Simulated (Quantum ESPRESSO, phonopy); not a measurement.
## LiH: energy less the reference against volume, fitted and tested on a withheld row

The database entry behind the starting cell differs from later determinations by our own check (the deuteride, about 0.2 % short), so it need not match the best structure at ambient conditions.

System: LiH, 1 Li and 1 H in the cell, space group Fm-3m. From the study “Grüneisen parameters and expansion of LiH (Fm-3m)”.

Method: DFT PBE+D3(BJ), scalar-relativistic, plane waves, GBRV ultrasoft pseudopotentials (Quantum ESPRESSO 7.5). Settings shared by all rows: cutoff 45 Ry. The supercell is 9.2 Å across at its narrowest and was not tested against a larger one: only its own wavevectors are exact, and acoustic branches between them, with the entropy at low temperature, can be off.

Results; the value marked ? is withheld:

```
volume (Å³/atom)  energy less the reference (meV/atom)
          7.1452                                 0.382
          7.2911                                 0.000
          7.4369                                 0.365
          7.5827                                 1.412
          7.7285                                 3.088
          7.9108                                     ?
```

**Question.** What energy less the reference should the row at volume = 7.9108 Å³/atom hold? Fit a suitable law to the other rows.

**Law.** Energy against volume follows the Birch–Murnaghan form, which is a polynomial in the Eulerian strain: second order (which fixes B′ at 4), a parabola in t = (V/7.5827)^(−2/3) − 1. In symbols, E = c0 + c1 t + c2 t², with energy less the reference in meV/atom.

**Fit.** Least squares on 5 rows gives c0 = 1.41609, c1 = -106.941 and c2 = 2014.05.

```
volume (Å³/atom)          t  computed      fit  computed − fit
          7.1452   0.040414     0.382   0.3837         -0.0017
          7.2911   0.026488     0.000  -0.0035          0.0035
          7.4369   0.013028     0.365   0.3647          0.0003
          7.5827          0     1.412   1.4161         -0.0041
          7.7285  -0.012617     3.088   3.0859          0.0021
```

The slope vanishes at t = 0.02655, so the minimum lies at V = 7.5827 × (1 + t)^(−3/2) = 7.29 Å³/atom. There B = V d²E/dV² = (4/9)(1 + t)² (d²E/dt²) / V = 41.5 GPa.

**Prediction.** At volume = 7.9108 Å³/atom, t = -0.027845, so the law predicts 5.9554 meV/atom. The computed value is 5.987 meV/atom, 0.0316 above the prediction. The row lies beyond the fitted rows, so this is an extrapolation. The miss is 12 times the rms residual of the fit, 0.0027.

Wall times in the study that this comes from, which may hold more runs than are used here (PBE+D3(BJ), LiH, cutoff 45 Ry), on shared hosts:

| program | run | atoms | k-mesh | supercell | hardware | runs | wall time |
| --- | --- | --- | --- | --- | --- | --- | --- |
| Quantum ESPRESSO's pw.x | SCF | 2 | 8×8×8 | – | 8 MPI ranks of Arm Neoverse V1 | 1 | 1.1 s |
| Quantum ESPRESSO's pw.x | cell relaxation | 2 | 10×10×10 | – | 8 MPI ranks of Arm Neoverse V1 | 1 | 3.4 s |
| Quantum ESPRESSO's pw.x | SCF | 2 | 12×12×12 | – | 8 MPI ranks of Arm Neoverse V1 | 6 | 1.2 to 1.3 s each |
| Quantum ESPRESSO's ph.x | phonons by linear response | 2 | 12×12×12 | – | 8 MPI ranks of Arm Neoverse V1 | 6 | 7.8 to 8 s each |
| Quantum ESPRESSO's pw.x | SCF | 128 in the unit cell | 2×2×2 | 4×4×4 | 4 MPI ranks of Arm Neoverse V1 | 7 | 13 to 17 min each |
| Quantum ESPRESSO's d3hess.x | Hessian of the dispersion term | 2 | 12×12×12 | – | 1 thread of Arm Neoverse V1 | 4 | 2.5 to 2.7 s each |

Each time is that of one step. Some steps read the files of earlier runs, which need not all be listed here.

[Logs are printed without paths, hosts, clocks, repeated set-up lines and the standing remarks that a program may print on its own settings, such as how far it seeks lower states.]

[Hosts, paths, dates, database ids (printed as entryN), source tags and the programs' standing remarks are cut or masked in the printed files.]

[A step with changed settings may run another functional than the one named; its input shows which.]
